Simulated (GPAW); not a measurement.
# Ag L₃ ELNES/XANES of Ag (Silver, Fm-3m) from DFT, part 2 of 2

Aim: the near-edge shape at the Ag L₃ edge of Ag (Silver, Fm-3m), and what the core hole does to it.

GPAW 26.7.0; X-ray absorption from dipole matrix elements to empty bands, plane-wave PAW RPBE.

So far. Step 5 (Spectrum with XCH, Ag atom 1): Main maxima below 30 eV (height): 9.4 eV (1.23), 17.0 eV (1.36) and 24.0 eV (1.64).  Step 6 (Spectrum with FCH, Ag atom 1): Against the first run the r.m.s. difference is 5 %. The highest intensity below 24 eV stays at 23.8 eV.

## 10. Spectrum with XCH, Ag atom 1

Another set-up is tried: cutoff (eV) to 120.

xas.py reads:

```python
import numpy as np
from ase import Atoms
from ase.parallel import parprint, paropen
from gpaw import GPAW, PW, FermiDirac, Mixer, MixerDif, setup_paths
from gpaw.test import gen
setup_paths.insert(0, '.')
gen('Ag', name='fch2p', xcname='RPBE', corehole=(2, 1, 1), write_xml=True)
from gpaw.mpi import world
world.barrier()

atoms = Atoms('Ag8',
    cell=[[0, 4.0855, 4.0855],
     [4.0855, 0, 4.0855],
     [4.0855, 4.0855, 0]],
    scaled_positions=[[0, 0, 0],
     [0, 0, 0.5],
     [0, 0.5, 0],
     [0.5, 0, 0],
     [0, 0.5, 0.5],
     [0.5, 0, 0.5],
     [0.5, 0.5, 0],
     [0.5, 0.5, 0.5]],
    pbc=True)
atoms.calc = calc = GPAW(legacy_gpaw=True, mode=PW(120, force_complex_dtype=True), xc='RPBE', setups={0: 'fch2p'},
    kpts={'size': (5, 5, 5), 'gamma': True}, occupations=FermiDirac(0.1),
    charge=-1, mixer=Mixer(0.1, 5, 50), maxiter=150,
    convergence={'density': 0.0001, 'eigenstates': 1e-6}, txt='scf.txt')
energy = atoms.get_potential_energy() + calc.get_reference_energy()
ef = calc.get_fermi_level()
out = dict(energy=energy, fermi=ef, forces=atoms.get_forces().tolist())
parprint(f'all-electron energy {energy:.4f} eV, Fermi level {ef:.4f} eV')
ev = np.array([[calc.get_eigenvalues(k, s) for k in range(len(calc.get_ibz_k_points()))] for s in range(calc.get_number_of_spins())])
out['homo'], out['lumo'], out['counts'] = ev[ev < ef].max(), ev[ev > ef].min(), sorted(set((ev < ef).sum((0, 2)).tolist()))
out['filled'] = (ev[:, 0] < ef).sum(1).tolist()

from ase.units import Ha
from gpaw.xas import dipole_matrix_elements
nb = int(calc.get_number_of_electrons() / 2) + 84
top, nb = nb, nb + 8 + nb // 12
nscf = calc.fixed_density(kpts={'size': (4, 4, 4), 'gamma': True}, nbands=nb,
    convergence={'bands': top, 'eigenstates': 5e-3}, maxiter=60, txt='nscf.txt')
cell = atoms.cell.array
ops = [cell.T @ U.T @ np.linalg.inv(cell.T) for U in nscf.wfs.kd.symmetry.op_scc]
E = np.arange(-6, 34, 0.1)
fwhm = np.interp(E, [4, 25], [2.4, 3.5])
Y, X, zero, highest = 0, 0, 1e9, 1e9
for spin in range(nscf.get_number_of_spins()):
    wfs = nscf.wfs
    mine = wfs.bd.get_slice()  # this rank's bands
    A = dipole_matrix_elements(wfs.setups[0])
    eps = np.zeros((wfs.kd.nibzkpts, nb))
    d = np.zeros((3, A.shape[1], wfs.kd.nibzkpts, nb), complex)
    for kpt in wfs.kpt_u:
        if kpt.s == spin and 0 in kpt.P_ani:
            eps[kpt.k, mine] = kpt.eps_n * Ha
            d[:, :, kpt.k, mine] = (kpt.weight * wfs.nspins / 2) ** 0.5 * np.inner(A, kpt.P_ani[0])
    world.sum(eps)
    world.sum(d)
    T = np.einsum('amkn,bmkn->abkn', d, d.conj()).real
    T = sum(np.einsum('ai,ijkn,bj->abkn', R, T, R) for R in ops) / len(ops)
    empty = eps > ef
    zero, highest = min(zero, eps[empty].min()), min(highest, eps[:, top - 1].min())
    lines = [(eps, T, empty)] if spin == 0 else lines + [(eps, T, empty)]
for eps, T, empty in lines:
    f = np.einsum('aakn->akn', T).reshape(3, -1)
    x = eps.ravel() - zero
    w = np.interp(x, E, fwhm) / 2.35482
    g = np.exp(-0.5 * ((E[:, None] - x) / w) ** 2) / (w * (2 * np.pi) ** 0.5)
    Y = Y + (f * empty.ravel()) @ g.T
    X = X + (f * ~empty.ravel()) @ g.T
out.update(E=E.round(2).tolist(), xas=Y.tolist(), xes=X.tolist(), zero=zero, valid=highest - zero, nk=len(eps), nb=nb)
for i in range(0, len(E), 10):
    parprint(f'{E[i]:7.2f}', *(f'{v:10.3e}' for v in Y[:, i]))
import json
with paropen('out.json', 'w') as f:
    json.dump(out, f)
```

Run with:

```
$ OMP_NUM_THREADS=1 mpirun -n 4 gpaw python xas.py
```

The job ended after 12 s (4 MPI ranks of Intel Xeon Platinum 8488C (Sapphire Rapids), shared host; peak memory 0.19 GiB; 46 s of CPU time).

The run finished. A setting was moved off its sound value on purpose, so it serves as a test and not as the result.

The fault put into the input: the cutoff is far too low.

This run also has another mesh (4×4×4 against 6×6×6), so the 14 % r.m.s. difference can't be laid on the changed setting alone. The highest intensity below 24 eV goes from 23.8 eV (1.63) to 23.8 eV (1.88).

```tsv
E (eV)	first run	this run
-2.0	0.01	0.00
-0.5	0.14	0.09
1.0	0.43	0.43
2.5	0.59	0.69
4.0	0.80	0.72
5.5	0.90	0.88
7.0	1.08	0.94
8.5	1.21	1.06
10.0	1.23	1.22
11.5	1.15	1.13
13.0	1.04	0.96
14.5	1.05	1.02
16.0	1.28	1.42
17.5	1.33	1.39
19.0	1.01	1.24
20.5	0.95	1.02
22.0	1.33	1.12
23.5	1.62	1.79
25.0	1.60	1.91
26.5	1.41	1.67
28.0	1.19	1.48
29.5	1.11	1.23
31.0	1.15	1.14
```

## 11. With and without the hole

Both curves are counted from their own zero, so only the shift of weight within the empty states shows.

```tsv
E (eV)	no hole	XCH
-2.0	0.03	0.01
-1.0	0.21	0.07
0.0	0.56	0.24
1.0	0.76	0.43
2.0	0.77	0.53
3.0	0.83	0.67
4.0	0.93	0.80
5.0	0.96	0.86
6.0	0.96	0.95
7.0	1.05	1.08
8.0	1.14	1.19
9.0	1.16	1.23
10.0	1.15	1.23
11.0	1.14	1.19
12.0	1.10	1.11
13.0	1.03	1.04
14.0	0.96	1.02
15.0	0.96	1.11
16.0	1.07	1.28
17.0	1.18	1.36
18.0	1.14	1.24
19.0	0.94	1.01
20.0	0.76	0.91
21.0	0.79	1.05
22.0	1.02	1.33
23.0	1.26	1.56
24.0	1.40	1.64
25.0	1.44	1.60
26.0	1.38	1.48
27.0	1.24	1.33
28.0	1.09	1.19
29.0	1.00	1.12
30.0	0.98	1.12
31.0	1.00	1.15
32.0	1.02	1.18
```

With each curve scaled to its own mean, the area from −2 to 6 eV with the hole is 4.1 against 5.5, and the centre of weight from −1 to 20 eV moves by +0.8 eV (first and strongest maxima below 20 eV: 8.8 eV (1.16) and 17.4 eV (1.19) without the hole, 9.4 eV (1.23) and 17.0 eV (1.36) with it): the near-edge weight falls against the higher-lying part.

## 12. Summary of results

| Item | Value |
| --- | --- |
| absorber and edge | Ag L₃, atom 1 of the ground-state input (counted from 1) |
| surroundings | 12 Ag at 2.89 Å (cuboctahedral, site symmetry m-3m) |
| highest intensity below 24 eV | 23.8 eV above the zero, height 1.63 |

**Reading.** The Ag L₃ edge of atom 1, with 12 Ag at 2.89 Å (cuboctahedral, site symmetry m-3m), has its main maxima at 9.4 eV (1.23), 17.0 eV (1.36) and 24.0 eV (1.64) above the zero (Gaussian full width 2.4 eV up to 4 eV, rising linearly to 3.5 eV at 25 eV). With each curve scaled to its own mean, the area from −2 to 6 eV with the hole is 4.1 against 5.5, and the centre of weight from −1 to 20 eV moves by +0.8 eV (first and strongest maxima below 20 eV: 8.8 eV (1.16) and 17.4 eV (1.19) without the hole, 9.4 eV (1.23) and 17.0 eV (1.36) with it): the near-edge weight falls against the higher-lying part. Changing the core hole to FCH alters the shape by 5 % r.m.s., so the result is insensitive to this choice. A cell with holes 2.9 Å apart changes the curve by 16 % r.m.s. (7 % after the best shift). Only the L₃ part is meant: spin–orbit coupling of the core level isn't computed and the L₂ copy isn't added. The script folds with a Gaussian, whereas the core hole's own line is a Lorentzian, so the onset is too steep and the first peak too high. The holes are only 5.8 Å apart, so the shape is probably not converged with cell size; no larger cell was run here. Lifetime broadening is put in by hand, and intensities beyond about 20 eV depend on it and on the partial waves. The structure is a published determination, not relaxed.

[Logs are printed without paths, hosts, clocks, repeated set-up lines and the standing remarks that a program may print on its own settings, such as how far it seeks lower states.]

[Hosts, paths, dates, database ids (printed as entryN), source tags and the programs' standing remarks are cut or masked in the printed files.]

[Lists of maxima count a maximum above −3 eV only where it reaches 4 % of the highest in the window and stands out from its surroundings by 2 % of it (1.5 % where it reaches 55 %); shoulders and weaker maxima are passed over, and of the rest the first, up to two pre-edge ones and the few strongest are named.]
